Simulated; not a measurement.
# The substitutional impurity Ru_Al in AlN (P6_3mc) at charge +1, part 2 of 2

One charge state (+1) of a substitutional impurity in AlN (P6_3mc), run in a cell of 72 host atoms with 1 Al taken out and 1 Ru put in.

Plane-wave PAW DFT, r2SCAN; relaxation and single points of a defect supercell at fixed charge in a uniform background.

So far: Set-up; Geometry, r2SCAN.

### 2. Geometry, r2SCAN (continued)

Level of this step: plane-wave PAW DFT, r2SCAN; relaxation of all atoms of a defect supercell at fixed charge in a uniform background; PAW set soft_1.

The steps of the relaxation:

| step | energy less that of the first step (eV) | largest force component (eV/Å) |
| --- | --- | --- |
| 1 | 0.0000 | 2.1531 |
| 2 | -1.8809 | 1.1545 |
| 3 | -2.4299 | 0.6010 |
| 4 | -2.5122 | 0.0773 |
| 5 | -2.5145 | 0.0374 |
| 6 | -2.5147 | 0.0121 |

The atoms that moved most (Å, from the sites as typed, ahead of the random displacement, the mean shift of all atoms taken out):

| atom | dx | dy | dz | length |
| --- | --- | --- | --- | --- |
| Ru34 | 0.011 | -0.007 | -0.148 | 0.148 |
| N35 | 0.083 | -0.049 | -0.029 | 0.101 |
| N43 | -0.004 | 0.087 | -0.025 | 0.091 |
| N11 | -0.077 | -0.039 | -0.026 | 0.091 |
| Al33 | 0.031 | -0.018 | -0.050 | 0.062 |
| N36 | 0.004 | -0.002 | 0.060 | 0.061 |
| Al26 | 0.009 | -0.048 | 0.029 | 0.057 |
| Al58 | 0.046 | 0.016 | 0.029 | 0.057 |

The largest force component ends at 0.0121 eV/Å, within the tolerance of 0.02 eV/Å. The energy fell by 2.51 eV, counted from the randomly displaced start.

Neighbours of Ru34 at the end:

| atom | distance (Å) |
| --- | --- |
| N35 | 1.935 |
| N11 | 1.943 |
| N43 | 1.944 |
| N40 | 2.043 |
| N36 | 2.870 |
| Al33 | 3.003 |
| Al41 | 3.008 |
| Al9 | 3.008 |

### 3. Levels and charges at this geometry

The relaxed structure is kept and the sampling changed to a 2×2×2 shifted mesh. This run also reports how far each state near the gap is spread.

The sampling is now a 2×2×2 shifted mesh.

Contents of qp1.point/input.yaml:

```yaml
crystal:
  checkpoint: "../qp1.relax.run"
  host: checkpoint
total_charge: 1
basis:
  ecutwfc: 500
  xc_grid: 2
hamiltonian:
  xc: r2scan
  pseudopotentials: { kind: paw, paw: { folder: soft_1 } }
kpoints:
  mp_grid: { grid: [2, 2, 2], shift: [0.5, 0.5, 0.5] }
scf:
  occupations: { method: fermi_dirac, width: 0.01 }
  max_iter: 80
output:
  forces: true
  eigenvalues: true
  charged_corrections:
    epsilon: [4.49, 4.49, 4.72]
    static_epsilon: [8.15, 8.15, 9.65]
    defect_position: [0.444444, 0.555556, 0.499602]
  eigenstates: { localisation: true }
  populations: true
checkpoint:
  read: "../qp1.relax.run"
  write: "../qp1.point.run"
  compress: false
  write_wavefunctions: false
  write_every: 100000
```

On the command line:

```
$ dft run input.yaml --threads 4 --pin off --max-ram 15073MiB --backend cpu --events-out ev --progress --plain --runs-dir out
```

Numbers of over 12 decimals in the logs are rounded to 6 here.

Output:

```text
[...]
crystal.checkpoint: the structure is that of <dir>, a `relax` run, at its step 6: its result, under r2scan at a charge of 1 e; 72 atoms read, 0 with a starting moment; crystal.structure_sha256 for this input is
[...]
Crystal: 72 atoms, lattice volume = 748.907 Å³
Basis set: ecut = 500 eV, 18913 PW (Γ), exchange–correlation on 144×144×150 points (8 copies of the dense FFT grid, shifted against one another)
Bands: 222, of which v1, the nominal top of the filled ones, is band 150 counted from 1 (149 counted from 0)
Symmetry: 1 space group operations
[...]
k-points: 4 of 8 (time reversal used)
[...]
Stability of the state it starts from, as read at its close in the unpolarized treatment: not read negative (Ritz values of 1 − χ₀K, real part plus size of imaginary part, from 1.1 to 1.3, by its mixing steps under no symmetry)
[...]
SCF iter   7: F=-38778.702826 eV  HF=-38778.702826 eV  |F-HF|=2.58e-8  |Δ(HF+E_count)|=   4.94e-7  Δρ=3.91e-6  dr2=8.38e-8  dr2_τ=1.72e-8  ethr=3.33e-11  ⟨swp⟩=6.8  Hψ=3913  notcnv=0
SCF 1 converged in 7 iterations: F = -38778.702826 eV  dr2 = 8.38e-8
[...]
SCF converged after 7 iterations
Free energy (F): -38778.702826 eV
[...]
Internal energy: -38778.702826 eV  (E = F + TS)
E sigma→0 (E₀):  -38778.702826 eV
Fermi energy:    9.190101 eV
[...]
--- Forces (eV/Å), atoms counted from 1 ---
  atom   1  Al     0.02892462    -0.01201945    -0.02466212
  atom   2  Al     0.08295744     0.01042294     0.04538359
  [... 6 atoms left out ...]
  atom   9  Al     0.02752498    -0.02802737    -0.03262738
  [... 1 atom left out ...]
  atom  11  N     -0.00421212    -0.06033109     0.00134742
  [... 1 atom left out ...]
  atom  13  Al     0.03282850    -0.01724358    -0.01723770
  [... 20 atoms left out ...]
  atom  34  Ru    -0.09427235     0.06288004    -0.01581247
  atom  35  N      0.07247207    -0.03593358     0.00684299
  atom  36  N     -0.04345362     0.02841299     0.03113983
  atom  37  Al     0.02771824    -0.01519565    -0.02471247
  [... 2 atoms left out ...]
  atom  40  N     -0.03676791     0.01518519     0.03361369
  [... 2 atoms left out ...]
  atom  43  N      0.04450596     0.01656696    -0.00356489
  [... 1 atom left out ...]
  atom  45  Al     0.02867030    -0.01723016    -0.01496542
  [... 27 atoms left out ...]
  max |Σ_I F_I| component: 2.90e-2 eV/Å
[...]
F Makov-Payne    = n/a  (the rows are of the electrons' constant alone; dft place-levels tells what screens the charge)
[...]
--- Band table (eV) ---
[...]
[... further k-points left out ...]
--- Löwdin populations: 72 sites ---
  site symbol       q [e]
     0     Al      1.8531
     1     Al      1.8726
  [... 6 atoms left out ...]
     8     Al      1.8700
  [... 1 atom left out ...]
    10      N      5.8748
  [... 1 atom left out ...]
    12     Al      1.8698
  [... 20 atoms left out ...]
    33     Ru     14.9425
    34      N      5.8700
    35      N      6.0498
    36     Al      1.8700
  [... 2 atoms left out ...]
    39      N      5.9095
  [... 2 atoms left out ...]
    42      N      5.8753
  [... 1 atom left out ...]
    44     Al      1.8697
  [... 27 atoms left out ...]
  spilling = 0.007973 (of n_electrons = 300.000000)
```

Run time: 92 s. Hardware: 4 threads of Arm Neoverse V1, shared host; peak memory 4.1 GiB.

Under r2SCAN at a 2×2×2 shifted mesh the largest force component on this structure is 0.09 eV/Å.

States next to the filling edge at the first k-point, on the run's own zero (eigenstates.tsv). The participation number counts the atoms that a state is spread over, of 72; bands count from 0.

| spin | band | energy (eV) | occupation | participation | largest share on | share |
| --- | --- | --- | --- | --- | --- | --- |
| both | 144 | 6.715 | 2.00 | 41.0 | N36 | 0.05 |
| both | 145 | 6.769 | 2.00 | 37.5 | N23 | 0.05 |
| both | 146 | 6.819 | 2.00 | 37.4 | N56 | 0.05 |
| both | 147 | 6.913 | 2.00 | 40.5 | N24 | 0.04 |
| both | 148 | 8.373 | 2.00 | 2.8 | Ru34 | 0.59 |
| both | 149 | 8.438 | 2.00 | 2.9 | Ru34 | 0.57 |
| both | 150 | 9.942 | 0.00 | 3.7 | Ru34 | 0.49 |
| both | 151 | 10.044 | 0.00 | 3.8 | Ru34 | 0.48 |
| both | 152 | 10.551 | 0.00 | 3.6 | Ru34 | 0.50 |
| both | 153 | 13.181 | 0.00 | 65.2 | Al18 | 0.03 |
| both | 154 | 13.227 | 0.00 | 64.4 | N19 | 0.03 |

Under r2SCAN at the first k-point of a 2×2×2 shifted mesh, the highest filled state is spread over 3 of 72 atoms, and the lowest empty one, 1.50 eV above it, is spread over 4 of 72 atoms.

Löwdin populations of the atoms near the centre, and their excess over far atoms of the same element, which can also hold differences between inequivalent host sites (the log counts sites from 0):

| atom | distance from the centre (Å) | electrons | excess |
| --- | --- | --- | --- |
| Ru34 | 0.15 | 14.942 | - |
| N40 | 1.90 | 5.909 | -0.153 |
| N11 | 1.97 | 5.875 | -0.187 |
| N43 | 1.98 | 5.875 | -0.187 |
| N35 | 1.99 | 5.870 | -0.192 |
| N36 | 3.02 | 6.050 | -0.013 |
| Al13 | 3.08 | 1.870 | 0.015 |
| Al37 | 3.08 | 1.870 | 0.015 |

### 4. What came out

```json
{
 "charge": "+1",
 "total moment": "none, the run has no spin polarisation",
 "energy gained in the first finished relaxation of this state as set up": "2.51 eV, from the randomly displaced start",
 "largest displacement from the ideal sites": "0.15 Å",
 "neighbours of Ru34": "N 1.94, N 1.94, N 1.94, N 2.04, N 2.87, Al 3.00, Al 3.01, Al 3.01 Å",
 "correction by place-levels, image charge and alignment (r2SCAN)": "0.51 eV",
 "move of Ru34 off its site": "0.15 Å",
 "highest filled state at the first k-point": "spread over 3 of 72 atoms",
 "lowest empty state at the first k-point": "1.50 eV above it, spread over 4 of 72 atoms"
}
```

At charge +1 the cell relaxes by 2.51 eV from its start (a figure that depends in part on that start) in its first finished relaxation; after the last one (r2SCAN) atoms stand up to 0.15 Å from the ideal sites; at the first k-point the highest filled state is spread over 3 of 72 atoms and the lowest empty one lies 1.50 eV above it. place-levels (r2SCAN) holds charge +1 at 0 μB (lowest), 2 μB (0.79 eV over the lowest) and 4 μB (1.18 eV over the lowest), and puts (+2/+1) at 0.45 eV and (+1/0) at 2.35 eV above the valence top, with a gap of 4.88 eV. The energy fell by 2.515 eV from the randomly displaced start; against the sites as typed, Ru34 ends farthest off, by 0.15 Å, once the mean shift is taken out. Against a neutral run at the same places, place-levels reads the difference in charge as narrow (1.27 Å where it is widest against the cell, wide from 1.40 Å); the carrier so read can be that of either run. What this leaves open: r2SCAN makes the gap too small and tends to spread out bound carriers; spin–orbit coupling, which can matter with heavy atoms, is left out.

[Logs are printed without paths, hosts, clocks, repeated set-up lines and the standing remarks that a program may print on its own settings, such as how far it seeks lower states.]

[Hosts, paths, dates, database ids (printed as entryN), source tags and the programs' standing remarks are cut or masked in the printed files.]

[A defect's name tells the site on which it was built; relaxed atoms can leave that site.]

[For some hosts the program warned that the k-mesh of the response run may be too coarse for force constants and the static dielectric constant; such warnings are not shown here.]
